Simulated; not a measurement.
# Cost against accuracy in the optics of FeNi3 (Awaruite)

How far do the settings move the optical read-outs of FeNi3 (Awaruite)?

Main program and level: unnamed code; DFT, PBE, plane-wave PAW, default files, scalar-relativistic, independent-particle optical response without local fields.

Report form: the programs' logs are mostly left out.

## 1. The structure

It takes space group Pm-3m (No. 221, cubic). The conventional cell has a = 3.545 Å, b = 3.545 Å, c = 3.545 Å, α = 90.00°, β = 90.00°, γ = 90.00°. Ni has 8 Ni at 2.51 Å and 4 Fe at 2.51 Å nearest. Nearest to Fe lie 12 Ni at 2.51 Å. Farther neighbours are not listed.

## 2. Spectrum

With the density converged, the vertical transitions are summed over the zone.

File input.yaml:

```yaml
crystal:
  lattice:
    - [3.545, 0.0, 0.0]
    - [0.0, 3.545, 0.0]
    - [0.0, 0.0, 3.545]
  atoms:
    - { symbol: Ni, position: [0.5, 0.5, 0.0], spin: 1.0 }
    - { symbol: Ni, position: [0.5, 0.0, 0.5], spin: 1.0 }
    - { symbol: Ni, position: [0.0, 0.5, 0.5], spin: 1.0 }
    - { symbol: Fe, position: [0.0, 0.0, 0.0], spin: 3.0 }
magnetization:
  spin_polarized: true
kpoints:
  mp_grid: { grid: [8, 8, 8] }
scf:
  occupations: { method: fermi_dirac, width: 0.05 }
hamiltonian:
  xc: pbe
  pseudopotentials: { kind: paw }
output:
  optics:
    e_range: [0, 20]
    de: 0.05
    sigma: 0.15
    drude_damping: 0.03
    nscf_kmesh: { grid: [10, 10, 10] }
    bands: { spectra_wanted_up_to: 20 }
```

The run is started by

```sh
> dft run input.yaml --threads 4 --pin off --max-ram 8192MiB --backend cpu --events-out ev --progress --plain --runs-dir out
```

Wall time 2.4 min (4 threads of AMD EPYC (Zen 3), shared host); peak memory 2 GiB.

Numbers from this step:

| Property | Result |
| --- | --- |
| magnetization | 4.892 μB |
| absolute magnetization | 5.391 μB |
| site moments | 0.7065, 0.7065, 0.7065, 2.927 μB |
| main peak of the optical conductivity above 1 eV, first axis | 1.303 eV |
| Drude plasma energy, first axis | 5.950 eV |
| bands summed | 69 |
| spectra valid up to | 35.39 eV |
| program's estimate of the k-sum error in Im epsilon | 0.15 % |
| electrons in the f-sum | 25.07 |

The Im ε, any direction has structure finer than the step of the table below, so its rows give means over 0.5 eV, whole bins alone (the curve runs from 0.3 to 20 eV). Peaks (eV: height): 1.15: 57.8.

The Im ε, any direction by photon energy; means over each step:

photon energy (eV), Im ε, any direction and a bar:
```
      1.0       51.6 ##############################
      1.5       44.1 ##########################
      2.0       25.7 ###############
      2.5       19.0 ###########
      3.0       12.7 #######
      3.5        8.2 ####
      4.0        6.3 ###
      4.5        4.7 ##
      5.0        5.1 ##
      5.5        5.8 ###
      6.0        5.5 ###
      6.5        4.5 ##
      7.0        3.2 #
      7.5        3.0 #
      8.0        3.0 #
      8.5        2.8 #
      9.0        2.6 #
      9.5        2.3 #
     10.0        2.3 #
     10.5        2.2 #
     11.0        1.9 
     11.5        1.8 
     12.0        1.8 
     12.5        1.8 
     13.0        1.7 
     13.5        1.8 
     14.0        1.8 
     14.5        1.9 
     15.0        1.8 
     15.5        1.8 
     16.0        1.7 
     16.5        1.6 
     17.0        1.5 
     17.5        1.4 
     18.0        1.3 
     18.5        1.3 
     19.0        1.2 
     19.5        1.1
```

## 3. Functional LDA

Another local or semilocal functional on the same cell shows how much of the result is the choice of functional.

This step: DFT, LDA, plane-wave PAW, default files, scalar-relativistic, independent-particle optical response without local fields.

input.yaml: that of step 2 with these lines changed.

```diff
@@ -17,3 +17,3 @@
 hamiltonian:
-  xc: pbe
+  xc: lda
   pseudopotentials: { kind: paw }
```

Wall time 2.4 min (4 threads); peak memory 2.1 GiB.

Numbers from this step:

```
magnetization                                                : 4.692 μB
absolute magnetization                                       : 5.043 μB
site moments                                                 : 0.6502, 0.6502, 0.6502, 2.835 μB
main peak of the optical conductivity above 1 eV, first axis : 1.188 eV
Drude plasma energy, first axis                              : 5.749 eV
spectra valid up to                                          : 35.33 eV
program's estimate of the k-sum error in Im epsilon          : 0.19 %
electrons in the f-sum                                       : 25.05
```

The Im ε has structure finer than the step of the table below, so its rows give means over 0.5 eV, whole bins alone (the curve runs from 0.3 to 20 eV). Peaks (eV: height): base run 1.15: 57.8; functional LDA 0.95: 64.0.

The runs together. The Im ε by photon energy; means over each step:

| photon energy (eV) | base run | functional LDA |
| --- | --- | --- |
| 1.0 | 51.6 | 60.7 |
| 1.5 | 44.1 | 42.4 |
| 2.0 | 25.7 | 25.3 |
| 2.5 | 19.0 | 18.8 |
| 3.0 | 12.7 | 12.6 |
| 3.5 | 8.19 | 8.33 |
| 4.0 | 6.28 | 6.09 |
| 4.5 | 4.70 | 4.60 |
| 5.0 | 5.12 | 5.27 |
| 5.5 | 5.81 | 6.75 |
| 6.0 | 5.49 | 5.15 |
| 6.5 | 4.49 | 4.32 |
| 7.0 | 3.17 | 3.13 |
| 7.5 | 3.00 | 2.97 |
| 8.0 | 3.03 | 3.02 |
| 8.5 | 2.80 | 2.78 |
| 9.0 | 2.57 | 2.56 |
| 9.5 | 2.28 | 2.25 |
| 10.0 | 2.29 | 2.26 |
| 10.5 | 2.16 | 2.14 |
| 11.0 | 1.88 | 1.86 |
| 11.5 | 1.82 | 1.81 |
| 12.0 | 1.81 | 1.80 |
| 12.5 | 1.78 | 1.76 |
| 13.0 | 1.71 | 1.70 |
| 13.5 | 1.75 | 1.77 |
| 14.0 | 1.85 | 1.87 |
| 14.5 | 1.89 | 1.91 |
| 15.0 | 1.85 | 1.86 |
| 15.5 | 1.81 | 1.79 |
| 16.0 | 1.69 | 1.66 |
| 16.5 | 1.58 | 1.56 |
| 17.0 | 1.48 | 1.45 |
| 17.5 | 1.39 | 1.37 |
| 18.0 | 1.31 | 1.29 |
| 18.5 | 1.26 | 1.24 |
| 19.0 | 1.18 | 1.16 |
| 19.5 | 1.11 | 1.08 |

The conductivity's main peak above 1 eV goes from 1.30 to 1.19 eV and the Drude plasma energy along the first axis goes from 5.95 to 5.75 eV, at about the same cost.

## 4. Functional r2SCAN

r2SCAN is a meta-GGA; through the kinetic-energy density it tends to open gaps somewhat over a GGA.

This step: DFT, r2SCAN, plane-wave PAW, default files, scalar-relativistic, independent-particle optical response without local fields.

input.yaml: that of step 3 with these lines changed.

```diff
@@ -17,3 +17,3 @@
 hamiltonian:
-  xc: lda
+  xc: r2scan
   pseudopotentials: { kind: paw }
```

It took 4.6 min on 4 threads; peak memory 2.4 GiB; 17 min of CPU time.

This step gave:

| Item | Value |
| --- | --- |
| magnetization | 5.314 μB |
| absolute magnetization | 6.213 μB |
| site moments | 0.8029, 0.8029, 0.8029, 3.218 μB |
| main peak of the optical conductivity above 1 eV, first axis | 1.774 eV |
| Drude plasma energy, first axis | 6.641 eV |
| bands summed | 70 |
| spectra valid up to | 38.26 eV |
| program's estimate of the k-sum error in Im epsilon | 0.05 % |
| electrons in the f-sum | 26.39 |

The Im ε has structure finer than the step of the table below, so its rows give means over 0.5 eV, whole bins alone (the curve runs from 0.3 to 20 eV). Peaks (eV: height): base run 1.15: 57.8; functional r2SCAN 1.60: 41.3.

The runs together. Im ε against photon energy; means over each step:

| photon energy (eV) | base run | functional r2SCAN |
| --- | --- | --- |
| 1.0 | 51.6 | 22.4 |
| 1.5 | 44.1 | 39.5 |
| 2.0 | 25.7 | 30.9 |
| 2.5 | 19.0 | 20.5 |
| 3.0 | 12.7 | 14.6 |
| 3.5 | 8.19 | 9.04 |
| 4.0 | 6.28 | 6.52 |
| 4.5 | 4.70 | 5.27 |
| 5.0 | 5.12 | 4.63 |
| 5.5 | 5.81 | 4.59 |
| 6.0 | 5.49 | 4.28 |
| 6.5 | 4.49 | 4.70 |
| 7.0 | 3.17 | 4.40 |
| 7.5 | 3.00 | 3.02 |
| 8.0 | 3.03 | 3.06 |
| 8.5 | 2.80 | 2.93 |
| 9.0 | 2.57 | 2.68 |
| 9.5 | 2.28 | 2.43 |
| 10.0 | 2.29 | 2.23 |
| 10.5 | 2.16 | 2.26 |
| 11.0 | 1.88 | 2.01 |
| 11.5 | 1.82 | 1.87 |
| 12.0 | 1.81 | 1.77 |
| 12.5 | 1.78 | 1.78 |
| 13.0 | 1.71 | 1.72 |
| 13.5 | 1.75 | 1.65 |
| 14.0 | 1.85 | 1.63 |
| 14.5 | 1.89 | 1.70 |
| 15.0 | 1.85 | 1.71 |
| 15.5 | 1.81 | 1.72 |
| 16.0 | 1.69 | 1.70 |
| 16.5 | 1.58 | 1.68 |
| 17.0 | 1.48 | 1.58 |
| 17.5 | 1.39 | 1.49 |
| 18.0 | 1.31 | 1.39 |
| 18.5 | 1.26 | 1.32 |
| 19.0 | 1.18 | 1.25 |
| 19.5 | 1.11 | 1.19 |

The conductivity's main peak above 1 eV goes from 1.30 to 1.77 eV and the Drude plasma energy along the first axis goes from 5.95 to 6.64 eV, at 1.9 times the base run's time.

## 5. Cost and result

Times are for 4 threads of AMD EPYC (Zen 3), shared host. The series side by side:

| no. | run | Drude plasma energy, first axis (eV) | main peak of the optical conductivity above 1 eV, first axis (eV) | time | memory (GiB) |
| --- | --- | --- | --- | --- | --- |
| 1 | spectrum | 5.950 | 1.303 | 2.4 min | 2.0 |
| 2 | functional LDA | 5.749 | 1.188 | 2.4 min | 2.1 |
| 3 | functional r2SCAN | 6.641 | 1.774 | 4.6 min | 2.4 |

## 6. Results

```yaml
main_peak_of_the_optical_conductivity_above_1_ev_first_axis: 1.30 eV
drude_plasma_energy_first_axis: 5.95 eV
```

The Drude plasma energy along the first axis moves most in “functional r2SCAN” (+12 %) and “functional LDA” (-3 %). Along x the bare Drude plasma energy is 6.0 eV; Re ε first rises through zero at 0.85 eV, far lower, because interband transitions screen the carriers. Im ε is 44 there, so the loss peak at that energy is weak. Across the runs of step 5 the Drude plasma energy, first axis runs from 5.75 eV (functional LDA) to 6.64 eV (functional r2SCAN), while the wall time spans a factor of 1.9. In the base run ε includes the program's bounded estimate of what the bands above those summed add. The carriers' damping of 0.03 eV is typed, not computed; at 0.8 eV the carriers give 5 % of Im ε along the first axis; the rest comes from the sum over bands, which at low energy also holds close bands and the noise of the mesh. The magnetic state comes from one start and need not be the lowest. The Fermi-Dirac width of 0.05 eV acts as an electron temperature of 580 K in the carriers' term.

[Logs are printed without paths, hosts, clocks, repeated set-up lines and the standing remarks that a program may print on its own settings, such as how far it seeks lower states.]

[Hosts, paths, dates, database ids (printed as entryN), source tags and the programs' standing remarks are cut or masked in the printed files.]
